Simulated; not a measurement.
# Magnetic state of AlNi3 from several starts, part 2 of 2

Aim: find out whether AlNi3 carries moments, and which collinear order costs least.

Plane-wave spin-polarised DFT; first run at PBE; each input names its own settings.

So far. Step 4 (Run 3 (antiferro q=(0,0,1/2) +−+−+−)): The run ends non-magnetic by the rule used here (no moment over 0.15 μB; the largest is 0.000), 2.50 meV an atom above the first run in free energy. Step 5 (Run 4 (ferri ++−)): The run ends ferromagnetic, with moments up to 0.260 μB; some typed moments turned over.

## (6) Run 5 (antiferro q=(0,1/2,1/2) +−+−+−)

Level of this step: PBE; plane-wave spin-polarised DFT, collinear, PAW, self-consistent single point; PAW set soft_1.

The cell is doubled to 8 atoms to hold this order.

input.yaml reads:

```yaml
crystal:
  lattice:
    - [3.5230547267, 0.0, 0.0]
    - [0.0, 7.0461094534, 0.0]
    - [0.0, 3.5230547267, 3.5230547267]
  atoms:
    - { symbol: Al, position: [0.0, 0.0, 0.0] }
    - { symbol: Al, position: [0.0, 0.5, 0.0] }
    - { symbol: Ni, position: [0.0, 0.0, 0.5], spin: 1.0 }
    - { symbol: Ni, position: [0.0, 0.5, 0.5], spin: -1.0 }
    - { symbol: Ni, position: [0.5, 0.75, 0.5], spin: 1.0 }
    - { symbol: Ni, position: [0.5, 0.25, 0.5], spin: -1.0 }
    - { symbol: Ni, position: [0.5, 0.25, 0.0], spin: 1.0 }
    - { symbol: Ni, position: [0.5, 0.75, 0.0], spin: -1.0 }
magnetization:
  spin_polarized: true
kpoints:
  mp_grid: { grid: [10, 5, 10] }
hamiltonian:
  xc: pbe
  pseudopotentials: { kind: paw, paw: { folder: soft_1 } }
scf:
  occupations: { method: fermi_dirac, width: 0.05 }
  lower_state_search: "off"
checkpoint:
  write: ground.run
  compress: false
  write_wavefunctions: false
  write_every: 100000
```

On the command line:

```bash
$ dft run input.yaml --threads 4 --pin off --max-ram 8192MiB --backend cpu --events-out ev --progress --plain --runs-dir out
```

Numbers of over 12 decimals in the logs are rounded to 6 here.

The log of the run:

```text
[...]
Crystal: 8 atoms, lattice volume = 87.456 Å³
Basis set: ecut = 420 eV, 1719 PW (Γ)
Bands: 72, of which v1, the nominal top of the filled ones, is band 57 counted from 1 (56 counted from 0)
Symmetry: 4 space group operations
[...]
k-points: 108 of 500 (time reversal used)
[...]
Starting moments: Σ|m| = 6 μB on 6 of 8 sites
[...]
Free energy (F): -36116.748466 eV
[...]
Internal energy: -36116.664299 eV  (E = F + TS)
E sigma→0 (E₀):  -36116.706383 eV
Entropy (-TS):   -0.084166 eV (-10.521 meV/atom)
Fermi energy:    16.257540 eV
[...]
[key lines of the parts left out:]
SCF converged after 22 iterations
Magnetization: 0.0000 μB (57.0000 up, 57.0000 down)
```

Run time: 42 s. Hardware: 4 threads of Arm Neoverse V1, shared host; peak memory 0.93 GiB; 2.8 min of CPU time.

The run ends non-magnetic by the rule used here (no moment over 0.15 μB; the largest is 0.000), 2.49 meV an atom above the first run in free energy.

## (7) Run 6 (antiferro q=(0,0,1/2) +−−++−)

This order needs a doubled cell of 8 atoms.

input.yaml, the sections that differ from step 6:

```yaml
crystal:
  lattice:
    - [3.5230547267, 0.0, 0.0]
    - [0.0, 3.5230547267, 0.0]
    - [0.0, 0.0, 7.0461094534]
  atoms:
    - { symbol: Al, position: [0.0, 0.0, 0.0] }
    - { symbol: Al, position: [0.0, 0.0, 0.5] }
    - { symbol: Ni, position: [0.0, 0.5, 0.25], spin: 1.0 }
    - { symbol: Ni, position: [0.0, 0.5, 0.75], spin: -1.0 }
    - { symbol: Ni, position: [0.5, 0.0, 0.25], spin: -1.0 }
    - { symbol: Ni, position: [0.5, 0.0, 0.75], spin: 1.0 }
    - { symbol: Ni, position: [0.5, 0.5, 0.0], spin: 1.0 }
    - { symbol: Ni, position: [0.5, 0.5, 0.5], spin: -1.0 }
kpoints:
  mp_grid: { grid: [10, 10, 5] }
# magnetization, hamiltonian, scf, checkpoint: as in step 6
```

The log of the run:

```text
[...]
Crystal: 8 atoms, lattice volume = 87.456 Å³
Basis set: ecut = 420 eV, 1699 PW (Γ)
Bands: 72, of which v1, the nominal top of the filled ones, is band 57 counted from 1 (56 counted from 0)
Symmetry: 8 space group operations
[...]
k-points: 63 of 500 (time reversal used)
[...]
Starting moments: Σ|m| = 6 μB on 6 of 8 sites
[...]
Free energy (F): -36116.748356 eV
[...]
Internal energy: -36116.664190 eV  (E = F + TS)
E sigma→0 (E₀):  -36116.706273 eV
Entropy (-TS):   -0.084166 eV (-10.521 meV/atom)
Fermi energy:    16.257561 eV
[...]
[key lines of the parts left out:]
SCF converged after 21 iterations
Magnetization: 0.0000 μB (57.0000 up, 57.0000 down)
```

Wall time 23 s (4 threads); peak memory 0.69 GiB.

The run ends non-magnetic by the rule used here (no moment over 0.15 μB; the largest is 0.000), 2.50 meV an atom above the first run in free energy.

## (8) Energies of the orders

Lowest of the starts tried; no proof of the ground state; «order kept» is no where a typed moment turned over or fell under 0.15 μB. Ranking, by row:

```
                     typed order    final state  order kept  energy over the lowest (meV an atom)  energy (meV a magnetic atom)  largest moment (μB)  net moment (μB a cell)  atoms
                       ferro +++  ferromagnetic         yes                                     0                             0                 0.26                   0.699      4
                       ferri ++-  ferromagnetic          no                                     0                             0                 0.26                   0.699      4
antiferro q=(1/2,1/2,1/2) +-+-+-   non-magnetic          no                                 2.483                          3.31                    0                       0      8
  antiferro q=(0,1/2,1/2) +-+-+-   non-magnetic          no                                 2.486                         3.314                    0                       0      8
    antiferro q=(0,0,1/2) +-+-+-   non-magnetic          no                                 2.499                         3.332                    0                       0      8
    antiferro q=(0,0,1/2) +--++-   non-magnetic          no                                 2.499                         3.332                    0                       0      8
```

## (9) Results

| Quantity | Value |
| --- | --- |
| lowest state found | ferromagnetic (typed ferro +++) |
| largest site moment in that state | 0.260 μB |
| net moment a cell in that state | 0.7 μB |
| next state | non-magnetic, 3.31 meV a magnetic atom higher |

In words: Of the runs that finished, the ferromagnetic state from the start «ferro +++» lies lowest, with moments up to 0.260 μB, 3.3 meV a magnetic atom below the next, a non-magnetic state. That difference is the free energy gained by forming the moments at this smearing; at zero width it is larger. 5 of 6 starts lost or turned typed moments, so their energies belong to the state reached, not the one typed. These are free energies at a smearing of 0.05 eV; extrapolated to zero width the step to the next state is 5.77 meV a magnetic atom.

**Limits.** Only free energies at a smearing of 0.05 eV are compared; with states at the Fermi level the differences shift at zero width. Only 2 distinct end states were reached, which is no proof of the ground state: further patterns and wavevectors are not in the ranking. The cell is a computed entry of a database, at its computed volume; whether it is the phase that this substance takes at low temperature was not checked, so the results belong to this structure alone. The program's own search for lower states was off in the run that this rests on.

[Logs and program files are shortened in this print: banners, set-up blocks, solver, clock and traceback lines can be left out without a mark of their own.]

[Logs are printed without paths, hosts, clocks, repeated set-up lines and the standing remarks that a program may print on its own settings, such as how far it seeks lower states.]

[Hosts, paths, dates, database ids (printed as entryN), source tags and the programs' standing remarks are cut or masked in the printed files.]

[Where a cell is said to come from a database of computed structures, the database is the Materials Project.]
